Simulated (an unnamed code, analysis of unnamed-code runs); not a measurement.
# Sr_Al in SrAl2S4 (Cccm): charge-transition levels and formation energies

Wanted: the transition levels of a antisite in SrAl2S4 (Cccm), from a cell of 56 host atoms with 1 Al taken out and 1 Sr put in.

Calculated with the unnamed code; place-levels on PBEsol runs: charge-transition levels and formation energies with image-charge correction and potential alignment at the atomic sites.

## (1) Set-up

The cell holds 56 atoms: 9 Sr, 15 Al and 32 S. Its edges and angles: a = 14.695 Å, b = 11.978 Å, c = 11.937 Å, α = 75.8°, β = 52.2°, γ = 52.0°. It derives from SrAl2S4 (space group Cccm). Nearest the centre at fractional (0.619, 0.381, 0.620): Sr12 at 0.00 Å, S31 at 2.25 Å, S54 at 2.27 Å, S48 at 2.27 Å, S28 at 2.29 Å, Al14 at 2.95 Å, Al15 at 2.98 Å, S26 at 3.71 Å.

Known beforehand: the electronic dielectric constant, (5.15, 4.65, 4.64), and the static one, (9.32, 8.46, 7.92), from a response run on this crystal (DFPT, PBEsol) at that run's own cell.

The cell's shortest repeat is 11.8 Å.

## (2) What was run first

Levels follow from differences of total energies between charge states, each relaxed by itself.

Random displacements of about 0.05 Å break the site symmetry at the start, so that the relaxation can reach a distorted minimum if there is one. Forces are taken at the zone centre alone. The cell holds 1 electron more than the neutral one, with a uniform background that keeps it neutral on the whole.

The sampling was tested on the host first: at the k-points planned (1x1x1 Gamma-centred) its energy lies 0.005 eV an atom from the dense-mesh value, under the bound of 0.02 eV set for this test; that bounds the host's error, not the defect's.

One of the inputs; charge, spin and start change from state to state.

The input, qm1.relax_smeared/input.yaml:

```yaml
crystal:
  lattice:
    - [0.0, 10.36681709, 10.41477452]
    - [5.91708563, 0.0, 10.41477452]
    - [5.91708563, 10.36681709, 0.0]
  atoms:
    - { symbol: Sr, position: [0.375, 0.875, 0.125] }
    - { symbol: Sr, position: [0.375, 0.875, 0.625] }
    - { symbol: Sr, position: [0.875, 0.375, 0.125] }
    - { symbol: Sr, position: [0.875, 0.375, 0.625] }
[... 1 atom line left out ...]
    - { symbol: Sr, position: [0.125, 0.625, 0.875] }
    - { symbol: Sr, position: [0.625, 0.125, 0.375] }
    - { symbol: Sr, position: [0.625, 0.125, 0.875] }
[... 3 atom lines left out ...]
    - { symbol: Sr, position: [0.61860939, 0.38139061, 0.61981368] }
[... 1 atom line left out ...]
    - { symbol: Al, position: [0.38139061, 0.61860939, 0.88018632] }
    - { symbol: Al, position: [0.88139061, 0.11860939, 0.38018632] }
[... 10 atom lines left out ...]
    - { symbol: S, position: [0.32363615, 0.67636385, 0.59106717] }
[... 1 atom line left out ...]
    - { symbol: S, position: [0.82363615, 0.17636385, 0.59106717] }
[... 1 atom line left out ...]
    - { symbol: S, position: [0.17636385, 0.82363615, 0.90893283] }
    - { symbol: S, position: [0.67636385, 0.32363615, 0.40893283] }
    - { symbol: S, position: [0.67636385, 0.32363615, 0.90893283] }
[... 10 atom lines left out ...]
    - { symbol: S, position: [0.91743096, 0.41743096, 0.33256904] }
[... 1 atom line left out ...]
    - { symbol: S, position: [0.08256904, 0.08256904, 0.16743096] }
[... 2 atom lines left out ...]
    - { symbol: S, position: [0.58256904, 0.58256904, 0.66743096] }
[... 3 atom lines left out ...]
    - { symbol: S, position: [0.58256904, 0.08256904, 0.66743096] }
[... 1 atom line left out ...]
    - { symbol: S, position: [0.41743096, 0.41743096, 0.83256904] }
    - { symbol: S, position: [0.91743096, 0.91743096, 0.33256904] }
    - { symbol: S, position: [0.91743096, 0.91743096, 0.83256904] }
  host:
    repeats: [1, 1, 1]
    atoms:
      - { symbol: Sr, position: [0.375, 0.875, 0.125] }
      - { symbol: Sr, position: [0.375, 0.875, 0.625] }
      # ... 54 more atoms of the perfect host
total_charge: -1
basis:
  ecutwfc: 420
  xc_grid: 2
hamiltonian:
  xc: pbesol
kpoints:
  mp_grid: { grid: [1, 1, 1] }
scf:
  occupations: { method: fermi_dirac, width: 0.01 }
  max_iter: 60
output:
  forces: true
  charged_corrections:
    epsilon: [5.15, 4.65, 4.64]
    static_epsilon: [9.32, 8.46, 7.92]
    defect_position: [0.618609, 0.381391, 0.619814]
relax:
  f_tol: 0.01
  max_steps: 80
  random_displacement: { amplitude: 0.05, seed: 6391 }
checkpoint:
  write: "../qm1.relax_smeared.run"
  compress: false
  write_wavefunctions: true
  write_every: 100000
```

Command:

```bash
$ dft run input.yaml --threads 4 --pin off --max-ram 7536MiB --backend cpu --events-out ev --progress --plain --runs-dir out
```

The run of this state that the levels use, under PBEsol:

The input, qm1.point/input.yaml:

```yaml
crystal:
  checkpoint: "../qm1.relax_smeared.run"
  host: checkpoint
total_charge: -1
basis:
  ecutwfc: 420
  xc_grid: 2
hamiltonian:
  xc: pbesol
kpoints:
  mp_grid: { grid: [1, 1, 1] }
scf:
  occupations: { method: fermi_dirac, width: 0.01 }
  max_iter: 60
output:
  forces: true
  eigenvalues: true
  charged_corrections:
    epsilon: [5.15, 4.65, 4.64]
    static_epsilon: [9.32, 8.46, 7.92]
    defect_position: [0.618609, 0.381391, 0.619814]
  eigenstates: { localisation: true }
  populations: true
  band_densities: [{ bands: [v1, v1] }, { bands: [c1, c1] }]
  write_density: true
  write_potential: true
  volumetric_format: npy
  elf: true
checkpoint:
  read: "../qm1.relax_smeared.run"
  write: "../qm1.point.run"
  compress: false
  write_wavefunctions: false
  write_every: 100000
```

Relaxations under PBEsol at the zone centre alone; times on 4 threads of Arm Neoverse V1, shared host:

```tsv
charge	moment (μB)	occupations	outcome	steps	largest displacement against the far atoms (Å)	time
−1	0	fermi-dirac	converged	10	0.65	54 s
0	1	fermi-dirac	converged	13	0.81	2.8 min
```

Single points under PBEsol at the zone centre alone; times on 4 threads of Arm Neoverse V1, shared host:

```tsv
charge	moment (μB)	occupations	outcome	time
−1	0	fermi-dirac	converged	6.5 s
0	1	fermi-dirac	converged	18 s
```

Distances (Å) from Sr12 to the nearest atoms after relaxation with PBEsol:

```tsv
charge	moment (μB)	1.	2.	3.	4.	5.	6.
−1	0	S 2.63	S 2.74	S 2.74	S 2.91	S 3.04	Al 3.08
0	1	S 2.66	S 2.70	S 2.80	S 2.91	S 3.01	Al 3.17
```

## (3) Placing the levels, PBEsol

A charged cell interacts with its images and the background, and its potential has another zero than the host's. place-levels removes the first by a point-charge model, screened by the static dielectric constant since the ions have relaxed around the charge, and the second by comparing potentials at atoms far from the defect.

The host is a run of the defect-free crystal in the same cutoffs, grids and k-points, so that basis and sampling errors cancel in part in the differences. Its band edges come from a run of the primitive cell that searches the zone for them. The host is run in a cell of 28 atoms on a matching mesh. Chemical potentials are energies per atom of Al (fcc) and Sr (fcc), run with the same functional and cutoff.

The input, levels.point.yaml:

```yaml
host:
  run: host.point.run
  levels_from: { run: edges.point.run }
states: [qm1.point.run, q0_M1.point.run]
geometry_from:
  qm1.point.run: qm1.relax_smeared.run
  q0_M1.point.run: q0_M1.relax_smeared.run
  host.point.run: host.relax.run
chemical_potentials:
  Al:
    energy: -524.553864
    dataset: <sha256 of the dataset>
  Sr:
    energy: -3492.215259
    dataset: "<sha256 of the dataset>"
epsilon: [5.15, 4.65, 4.64]
static_epsilon: [9.32, 8.46, 7.92]
vertical:
  - { from: qm1.point.run, to: qm1.point_neutral.run }
```

Command:

```bash
$ dft place-levels levels.point.yaml -- --threads 4 --pin off --max-ram 7536MiB
```

Numbers of over 12 decimals in the logs are rounded to 6 here.

Output:

```text
[... repeated set-up lines and file paths are left out, and long positions are rounded to six places ...]
(0/-1) 0.731 eV above the valence edge, 3.070 eV under the conduction edge
formation energy of charge 0: +1.280 eV with the Fermi level at the valence edge
formation energy of charge -1: +2.011 eV with the Fermi level at the valence edge
vertical -1 to 0: no energy, since no alignment is typed
  the change from vertical[0].from (qm1.point.run) to vertical[0].to (qm1.point_neutral.run): by its potential at epsilon [5.15, 4.65, 4.64] it stands at 0.698 0.301 0.705, with an rms radius of about 4.5 Å (2.1 2.1 3.4 Å across the planes of the cell's [...]
  edges by pbesol of host.levels_from (edges.point.run), its mesh sampled to repeats of 31.24 Å (the valence edge +0.035 eV and the conduction edge -0.022 eV from those of the host's own run), gap 3.801 eV; the host is sampled to repeats of 11.83 Å
  the defect's cells are sampled to repeats of 11.83 Å, like sampling
  charge 0: +0.000 eV for its dipole among its images, +0.000 omitted
  charge -1: -67690.7200 eV with its correction of +0.068 eV, at epsilon [9.32, 8.46, 7.92], aligned at sites: +0.1555 eV, mean over 19 atomic sites at or beyond 5.92 Å from the host's site at [0.6187, 0.3813, 0.6198] by the defect at [0.6186, 0.3814, [...]
  of states[1] (q0_M1.point.run): its only k-point is the zone centre, where a defect's energies can be off by tenths of an eV or more: see "From the zone centre to a mesh" in the quickstart; [...]
  of states[0] (qm1.point.run): it parts from the run at its places by a charge that spreads by about 3.4 Å along one vector (1.6 Å or more is wide), by its potential at epsilon [5.15, 4.65, 4.64], taken for that of held ions (one typed too small widens it), [...]
  of vertical[0].from (qm1.point.run): its only k-point is the zone centre, where a defect's energies can be off by tenths of an eV or more: see "From the zone centre to a mesh" in the quickstart; [...]
  vertical[0].to (qm1.point_neutral.run): levels filled in part (TS 0.005 eV): its energy is of no whole electron's
  of vertical[0].to (qm1.point_neutral.run): its only k-point is the zone centre, where a defect's energies can be off by tenths of an eV or more: see "From the zone centre to a mesh" in the quickstart; [...]
```

Wall time 0.23 s (4 threads of Arm Neoverse V1, shared host).

Levels between the charges placed, in eV above the valence top:

```tsv
	gap (eV)	(0/−1)
PBEsol	3.80	0.73
```

Corrections by state:

```tsv
charge	moment (μB)	image terms and alignment (eV)	band filling (eV)	ε used	over the lowest of its charge, as the program ranks them, band filling apart (eV)
0	1.0	0.000	-	-	0.000
−1	0.0	0.068	-	principal values (7.92, 8.46, 9.32)	0.000
```

The charged structures listed were also run neutral, and place-levels reads from each pair, by the potential or the spins, how wide the charge is by which they differ; that can be the carrier of either run.

```tsv
charge	rms radius (Å)	spread where it is widest against the cell (Å)	wide from (Å)	reading
−1	4.5	3.38	1.60	wide
```

The neutral runs of these pairs need not share the spin of the lowest neutral state, and very wide values only mean spread over the cell.

From the program's caveats on the states, each cut to its opening words:

- charge 0 (1 μB), −1: its only k-point is the zone centre, where a defect's energies can be off by tenths of an eV or more
- charge 0 (1 μB): its displacements don't fall off away from the defect: farther atoms stand 0.039 Å off the host's places
- charge 0 (1 μB): flagged: stability check not made
- charge −1: it parts from the run at its places by a charge that spreads by about 3.4 Å along one vector (1.6 Å or more is wide), by its potential at epsilon [5.15, 4.65, [...]
- charge −1: its displacements don't fall off away from the defect: farther atoms stand 0.035 Å off the host's places

Chemical potentials of the elements' reference phases, run alike. Formation energy by charge state (elemental references; gap 3.80 eV):

```tsv
charge	at valence top (eV)	at conduction bottom (eV)	correction included (eV)
0	1.28	1.28	0.00
−1	2.01	-1.79	0.07
```

```json
{"Fermi level (eV)": "0.00", "lowest formation energy (eV)": "1.28"}
{"Fermi level (eV)": "0.35", "lowest formation energy (eV)": "1.28"}
{"Fermi level (eV)": "0.69", "lowest formation energy (eV)": "1.28"}
{"Fermi level (eV)": "1.04", "lowest formation energy (eV)": "0.98"}
{"Fermi level (eV)": "1.38", "lowest formation energy (eV)": "0.63"}
{"Fermi level (eV)": "1.73", "lowest formation energy (eV)": "0.29"}
{"Fermi level (eV)": "2.07", "lowest formation energy (eV)": "-0.06"}
{"Fermi level (eV)": "2.42", "lowest formation energy (eV)": "-0.41"}
{"Fermi level (eV)": "2.76", "lowest formation energy (eV)": "-0.75"}
{"Fermi level (eV)": "3.11", "lowest formation energy (eV)": "-1.10"}
{"Fermi level (eV)": "3.46", "lowest formation energy (eV)": "-1.44"}
{"Fermi level (eV)": "3.80", "lowest formation energy (eV)": "-1.79"}
```

## (4) Outcome

| Item | Value |
| --- | --- |
| gap of the host | 3.80 eV (PBEsol) |
| level (0/minus 1) | 0.73 eV above the valence top |
| lowest of the charges placed, just above the valence top (0.02 eV) | 0 |
| lowest of the charges placed, just below the conduction bottom (0.02 eV) | −1 |
| lowest formation energy at mid-gap of the charges run, elemental references | 0.11 eV |

Of the charges placed (−1 and 0), the lowest changes at 0.73 eV (0/−1) above the valence top, in a gap of 3.80 eV. Charges above 0 and below −1 were not placed, so these runs say nothing of levels that involve them. States placed: 0 at 1 μB; −1 at 0 μB. Other spin states or structures, where not listed, weren't placed. What this leaves open: sampling at the zone centre alone can move energies of charged and open-shell states by tenths of an eV or more in cells of this size; PBEsol makes the gap too small and tends to spread out bound carriers.

[Logs are printed without paths, hosts, clocks, repeated set-up lines and the standing remarks that a program may print on its own settings, such as how far it seeks lower states.]

[Hosts, paths, dates, database ids (printed as entryN), source tags and the programs' standing remarks are cut or masked in the printed files.]

[Where a table of states has a column of steps, it counts the stored structures, which are thinned; the runs took as many ionic steps or more.]

[A defect's name tells the site on which it was built; relaxed atoms can leave that site.]

[For some hosts the program warned that the k-mesh of the response run may be too coarse for force constants and the static dielectric constant; such warnings are not shown here.]
